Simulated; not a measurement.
**VOF3 (model structure) sheet: optical absorption**

A sheet has no bulk dielectric constant, so the results for VOF3 (model structure) are given per area. The structure is a model built here, which may or may not match a known phase.

Main program and level: unnamed code; DFT, PBE+U, plane-wave PAW, default files, scalar-relativistic, independent-particle optical response without local fields.

Report form: the programs' logs are mostly left out.

## Step 1: Set-up

The cell holds 5 atoms: 1 V, 3 F and 1 O. Cell: a = 3.951 Å, b = 5.432 Å, c = 31.129 Å, α = 90.0°, β = 90.0°, γ = 43.3°. All Ta replaced by V in a single layer of TaOF3. Vacuum lies along c. The height across the vacuum is the one that the program set for its solve, not the one typed.

## Step 2: Relaxation

Spectra hang on bond lengths, so the cell is first brought to its minimum.

This step: DFT, PBE+U, plane-wave PAW, default files, scalar-relativistic, relaxation.

input.yaml

```yaml
crystal:
  lattice:
    - [3.95067273, 0.0, 0.0]
    - [3.95067273, 3.72754809, 0.0]
    - [0.0, 0.0, 19.80747082]
  atoms:
    - { symbol: V, position: [0.0, 0.0, 0.5], spin: 2.0 }
    - { symbol: F, position: [0.0, 0.0, 0.59249893] }
    - { symbol: F, position: [0.5, 0.0, 0.5] }
    - { symbol: F, position: [0.0, 0.0, 0.40750107] }
    - { symbol: O, position: [0.5, 0.5, 0.5] }
  periodic: [true, true, false]
magnetization:
  spin_polarized: true
kpoints:
  mp_grid: { grid: [10, 10, 1] }
scf:
  occupations: { method: fermi_dirac, width: 0.05 }
hamiltonian:
  xc: pbe
  pseudopotentials: { kind: paw }
  hubbard: [{ species: V, l: d, u_eff: 3.25 }]
output:
  forces: true
  stress: true
relax:
  f_tol: 0.02
  max_steps: 50
  cell: {}
```

Launch:

```console
$ dft run input.yaml --threads 4 --pin off --max-ram 8192MiB --backend cpu --events-out ev --progress --plain --runs-dir out
```

Run time: 1.9 min. Hardware: 4 threads of Intel Xeon Platinum 8559C (Emerald Rapids), shared host; peak memory 1.5 GiB.

With the open boundary the program solves in a cell lengthened to 31.1 Å along the normal; volumes below are of that cell.

Step by step:

| step | energy less that of the first step (eV) | largest force component (eV/Å) | volume (Å³) |
| --- | --- | --- | --- |
| 1 | 0.0000 | 1.6853 | 458.41 |
| 2 | -0.1981 | 0.7396 | 446.29 |
| 3 | -0.2448 | 0.1876 | 436.07 |
| 4 | -0.2460 | 0.0153 | 436.63 |
| 5 | -0.2457 | 0.0003 | 437.07 |
| 6* | -0.2354 | 0.0005 | 437.07 |
| 7 | -0.2363 | 0.0013 | 436.06 |
| 8* | -0.2357 | 0.0012 | 436.06 |
| 8* | -0.2357 | 0.0012 | 436.06 |

Relaxation steps marked * repeat the geometry before them on a plane-wave basis chosen anew for their cell, so energy and pressure can jump there.

The run keeps the 8 symmetry operations that it works with, so distortions that break them were not tested.

| cell as run | before | after | change |
| --- | --- | --- | --- |
| a (Å) | 3.951 | 3.883 | -1.7 % |
| b (Å) | 5.432 | 5.300 | -2.4 % |
| γ (°) | 43.34 | 42.90 | -1.0 % |

The atoms that moved most (Å, along periodic axes as changes of fractional coordinates times the final cell, across vacuum about the mean position):

| atom | dx | dy | dz | length |
| --- | --- | --- | --- | --- |
| F2 | 0.000 | 0.000 | -0.068 | 0.068 |
| F4 | 0.000 | 0.000 | 0.068 | 0.068 |

The relaxation ends with a largest force component of 0.0012 eV/Å. No moment survives the cycle: this start ends non-magnetic.

## Step 3: Ground state and bands

The self-consistent density comes first; it also tells whether there is a gap, which decides the occupations and the need for a Drude term.

This step: DFT, PBE+U, plane-wave PAW, default files, scalar-relativistic, ground state.

The cell differs from the one that the last finished run ended in (c 31.129 → 18.530 Å).

input.yaml

```yaml
crystal:
  lattice:
    - [3.8827555032, 0.0, 0.0]
    - [3.8827555032, 3.6078637847, 0.0]
    - [0.0, 0.0, 18.53]
  atoms:
    - { symbol: V, position: [0.0, 0.0, 0.5], spin: 2.0 }
    - { symbol: F, position: [0.0, 0.0, 0.5951994324] }
    - { symbol: F, position: [0.5, 0.0, 0.5] }
    - { symbol: F, position: [0.0, 0.0, 0.4048005676] }
    - { symbol: O, position: [0.5, 0.5, 0.5] }
magnetization:
  spin_polarized: true
kpoints:
  mp_grid: { grid: [10, 10, 1] }
  band_path:
    path:
      - [0.0, 0.0, 0.0]
      - [0.0, 0.5, 0.0]
      - [-0.5, 0.0, 0.0]
      - [-0.5, -0.5, 0.0]
      - [0.0, 0.0, 0.0]
      - [-0.5, 0.0, 0.0]
    npoints: 12
scf:
  occupations: { method: fermi_dirac, width: 0.05 }
  n_extra_bands: 10
hamiltonian:
  xc: pbe
  pseudopotentials: { kind: paw }
  hubbard: [{ species: V, l: d, u_eff: 3.25 }]
output:
  forces: true
  stress: true
  populations: true
  write_bands: true
  write_density: true
  write_potential: true
  elf: true
  volumetric_format: npy
```

Run time: 15 s. Hardware: 4 threads; peak memory 1.1 GiB.

Read-outs, printed or worked out from the files:

```
free energy         : -5903.2079 eV
Fermi energy        : -6.164 eV
gap by band count   : 0.8304 eV
electrons           : 40
symmetry operations : 8
gap on the path     : 0.8304 eV
```

There is a gap, 0.83 eV on the path, so no carriers' term is needed.

Both spins together. The electronic bands at the labelled points (eV, zero at the Fermi level; v1 is the highest filled band, c1 the lowest empty one):

| point | v4 | v3 | v2 | v1 | c1 | c2 | c3 | c4 |
| --- | --- | --- | --- | --- | --- | --- | --- | --- |
| Γ | -1.00 | -1.00 | -0.96 | -0.96 | 0.33 | 0.33 | 1.67 | 1.67 |
| halfway | -2.04 | -2.04 | -0.59 | -0.59 | 1.71 | 1.71 | 1.82 | 1.82 |
| X | -2.06 | -2.06 | -0.51 | -0.51 | 1.72 | 1.72 | 2.56 | 2.56 |
| halfway | -1.78 | -1.78 | -0.50 | -0.50 | 1.87 | 1.87 | 2.79 | 2.79 |
| S | -1.22 | -1.22 | -0.50 | -0.50 | 2.06 | 2.06 | 2.80 | 2.80 |
| halfway | -1.24 | -1.24 | -0.58 | -0.58 | 1.99 | 1.99 | 2.05 | 2.05 |
| Y | -1.23 | -1.23 | -0.95 | -0.95 | 1.25 | 1.25 | 1.68 | 1.68 |
| halfway | -1.21 | -1.21 | -0.96 | -0.96 | 0.83 | 0.83 | 1.68 | 1.68 |
| Γ | -1.00 | -1.00 | -0.96 | -0.96 | 0.33 | 0.33 | 1.67 | 1.67 |
| halfway | -1.57 | -1.57 | -0.59 | -0.59 | 1.86 | 1.86 | 1.87 | 1.87 |
| S | -1.22 | -1.22 | -0.50 | -0.50 | 2.06 | 2.06 | 2.80 | 2.80 |

Electrostatic potential energy in the ca plane at fractional y = 0.000, with atoms of V and F within 0.2 Å of it. With pseudopotentials it is smooth inside the atoms' cores, unlike the true potential.

Values in eV, 5 rows by 16 columns, each cell a mean:
```
  3   3   3   3   3   2 -22 -25 -29 -23   0   3   3   3   3   3
  3   3   3   3   3   3   1  -9 -14   1   3   3   3   3   3   3
  3   3   3   3   3   3   2 -18 -25   2   3   3   3   3   3   3
  3   3   3   3   3   3   1  -9 -13   0   3   3   3   3   3   3
  3   3   3   3   3   2 -32 -29 -32 -32  -2   3   3   3   3   3
```
Atoms in or near the plane, at fractional coordinates: V at (0.50, 0.00), F at (0.60, 0.00), F at (0.50, 0.50), F at (0.40, 0.00).

ELF of down spins in the ca plane at fractional y = 0.000, with atoms of V and F within 0.2 Å of it. It is the smooth field of the valence electrons, not physical close to the nuclei.

Ten even steps from '0' (0.00) to '9' (0.80), each cell a mean:
```
00000000000000159987389649897300000000000000
00000000000000036885134227885100000000000000
00000000000000012321256411331000000000000000
00000000000000000002898940000000000000000000
00000000000000000003987960000000000000000000
00000000000000000101699830010000000000000000
00000000000000024652123214653100000000000000
00000000000000148996267439996200000000000000
00000000000000159877498758798300000000000000
```
Atoms in or near the plane, at fractional coordinates: V at (0.50, 0.00), F at (0.60, 0.00), F at (0.50, 0.50), F at (0.40, 0.00).

## Step 4: Spectrum

With the density converged, the vertical transitions are summed over the zone.

This step: DFT, PBE+U, plane-wave PAW, default files, scalar-relativistic, independent-particle optical response without local fields.

input.yaml

```yaml
crystal:
  lattice:
    - [3.8827555032, 0.0, 0.0]
    - [3.8827555032, 3.6078637847, 0.0]
    - [0.0, 0.0, 18.53]
  atoms:
    - { symbol: V, position: [0.0, 0.0, 0.5] }
    - { symbol: F, position: [0.0, 0.0, 0.5951994324] }
    - { symbol: F, position: [0.5, 0.0, 0.5] }
    - { symbol: F, position: [0.0, 0.0, 0.4048005676] }
    - { symbol: O, position: [0.5, 0.5, 0.5] }
kpoints:
  mp_grid: { grid: [10, 10, 1] }
scf:
  occupations: { method: gaussian, width: 0.02 }
hamiltonian:
  xc: pbe
  pseudopotentials: { kind: paw }
  hubbard: [{ species: V, l: d, u_eff: 3.25 }]
output:
  optics:
    e_range: [0, 20]
    de: 0.05
    sigma: 0.15
    nscf_kmesh: { grid: [14, 14, 1] }
    bands: { spectra_wanted_up_to: 20 }
```

Elapsed: 33 s, on 4 threads; peak memory 1.9 GiB; 2.1 min of CPU time.

Numbers from this step:

```
static polarisability along x                         : 0.9216 Å
onset (0.5 % absorbance, or the direct gap if higher) : 2.506 eV
strongest absorbance peak                             : 7.471 eV
peak absorbance                                       : 10.04 %
least direct gap on the mesh                          : 1.296 eV
bands summed                                          : 79
spectra valid up to                                   : 26.14 eV
program's estimate of the k-sum error in Im epsilon   : 0.09 %
electrons in the f-sum                                : 16.46
```

The absorbance of the free sheet has structure finer than the step of the table below, so its rows give means over 1 eV, whole bins alone (the curve runs from 0 to 20 eV). Peaks (eV: height): E ∥ x 4.0: 5.42, 7.5: 9.97, 18.9: 8.07; E ∥ y 2.6: 20.3, 4.6: 5.46, 6.1: 5.11.

Table of absorbance of the free sheet by photon energy; means over each step:

| photon energy (eV) | E ∥ x (%) | E ∥ y (%) |
| --- | --- | --- |
| 1 | 0.0106 | 0.703 |
| 2 | 0.251 | 4.35 |
| 3 | 0.962 | 9.66 |
| 4 | 2.74 | 2.97 |
| 5 | 1.94 | 3.69 |
| 6 | 0.628 | 4.41 |
| 7 | 3.48 | 2.66 |
| 8 | 4.77 | 1.74 |
| 9 | 1.93 | 1.51 |
| 10 | 1.71 | 1.39 |
| 11 | 1.65 | 1.15 |
| 12 | 1.70 | 1.19 |
| 13 | 1.81 | 1.39 |
| 14 | 1.93 | 1.77 |
| 15 | 2.54 | 2.37 |
| 16 | 3.33 | 2.92 |
| 17 | 4.04 | 2.95 |
| 18 | 4.07 | 2.97 |
| 19 | 6.03 | 3.05 |

The Im polarisability per area has structure finer than the step of the table below, so its rows give means over 1 eV, whole bins alone (the curve runs from 0 to 20 eV). Peaks (eV: height): E ∥ x 2.9: 0.648, 4.0: 2.23, 7.5: 2.34, 18.9: 0.731; E ∥ y 2.6: 15.4.

Table of Im polarisability per area by photon energy; means over each step:

| photon energy (eV) | E ∥ x (Å) | E ∥ y (Å) |
| --- | --- | --- |
| 1 | 0.0117 | 0.821 |
| 2 | 0.192 | 3.58 |
| 3 | 0.510 | 6.29 |
| 4 | 1.10 | 1.20 |
| 5 | 0.636 | 1.22 |
| 6 | 0.169 | 1.22 |
| 7 | 0.807 | 0.620 |
| 8 | 1.01 | 0.348 |
| 9 | 0.345 | 0.267 |
| 10 | 0.273 | 0.222 |
| 11 | 0.239 | 0.167 |
| 12 | 0.227 | 0.158 |
| 13 | 0.223 | 0.170 |
| 14 | 0.221 | 0.202 |
| 15 | 0.273 | 0.253 |
| 16 | 0.338 | 0.295 |
| 17 | 0.389 | 0.281 |
| 18 | 0.370 | 0.268 |
| 19 | 0.533 | 0.260 |

The Re polarisability per area by photon energy:

| photon energy (eV) | E ∥ x (Å) | E ∥ y (Å) |
| --- | --- | --- |
| 0.0 | 0.922 | 3.81 |
| 0.5 | 0.935 | 4.02 |
| 1.0 | 0.983 | 5.01 |
| 1.5 | 1.12 | 5.24 |
| 2.0 | 1.10 | 3.76 |
| 2.5 | 1.24 | 9.34 |
| 3.0 | 0.964 | -4.08 |
| 3.5 | 1.08 | -2.08 |
| 4.0 | 1.17 | -0.697 |
| 4.5 | 0.375 | -0.122 |
| 5.0 | 0.0799 | -0.753 |
| 5.5 | 0.136 | -0.179 |
| 6.0 | 0.376 | -0.426 |
| 6.5 | 0.698 | -0.728 |
| 7.0 | 1.29 | -0.692 |
| 7.5 | 0.243 | -0.546 |
| 8.0 | -0.385 | -0.341 |
| 8.5 | -0.233 | -0.343 |
| 9.0 | -0.118 | -0.226 |
| 9.5 | -0.00229 | -0.198 |
| 10.0 | 0.0631 | -0.167 |
| 10.5 | 0.0667 | -0.126 |
| 11.0 | 0.149 | -0.0650 |
| 11.5 | 0.125 | -0.0225 |
| 12.0 | 0.144 | 0.00383 |
| 12.5 | 0.169 | 0.0491 |
| 13.0 | 0.221 | 0.102 |
| 13.5 | 0.196 | 0.0994 |
| 14.0 | 0.224 | 0.120 |
| 14.5 | 0.267 | 0.148 |
| 15.0 | 0.320 | 0.163 |
| 15.5 | 0.277 | 0.149 |
| 16.0 | 0.242 | 0.0675 |
| 16.5 | 0.263 | 0.102 |
| 17.0 | 0.264 | 0.132 |
| 17.5 | 0.148 | 0.0786 |
| 18.0 | 0.253 | 0.0810 |
| 18.5 | 0.301 | 0.0846 |
| 19.0 | -0.0270 | 0.166 |
| 19.5 | 0.0345 | 0.162 |
| 20.0 | 0.0684 | 0.109 |

## Step 5: Results

| Quantity | Value |
| --- | --- |
| gap on the path | 0.830 eV |
| static polarisability along x | 0.922 Å |
| onset (0.5 % absorbance, or the direct gap if higher) | 2.51 eV |
| strongest absorbance peak | 7.47 eV |
| peak absorbance | 10.0 % |

At this level (PBE+U, independent particles) the VOF3 sheet has a static in-plane polarisability of 0.92 Å and absorbs 0.3 % of green light at normal incidence (E ∥ x). The absorbance passes 0.5 % only at 2.51 eV, 1.21 eV above the least direct gap: the lowest transitions are weak or forbidden for this polarisation, or few states take part. In the base run the highest peak of the absorbance is 10.0 % of normally incident light, at 7.47 eV (E ∥ x, up to 20 eV). Excitons and phonon-assisted transitions are missing, and so are local fields. In the base run ε includes the program's bounded estimate of what the bands above those summed add. The run has no spin polarisation. A start with parallel moments lost them; other magnetic orders weren't tried. In the base run the cell is 18.5 Å high, and the in-plane polarisability is (ε − 1) times that height over 4π; a run in another cell uses its own height.

[Logs are printed without paths, hosts, clocks, repeated set-up lines and the standing remarks that a program may print on its own settings, such as how far it seeks lower states.]

[Hosts, paths, dates, database ids (printed as entryN), source tags and the programs' standing remarks are cut or masked in the printed files.]
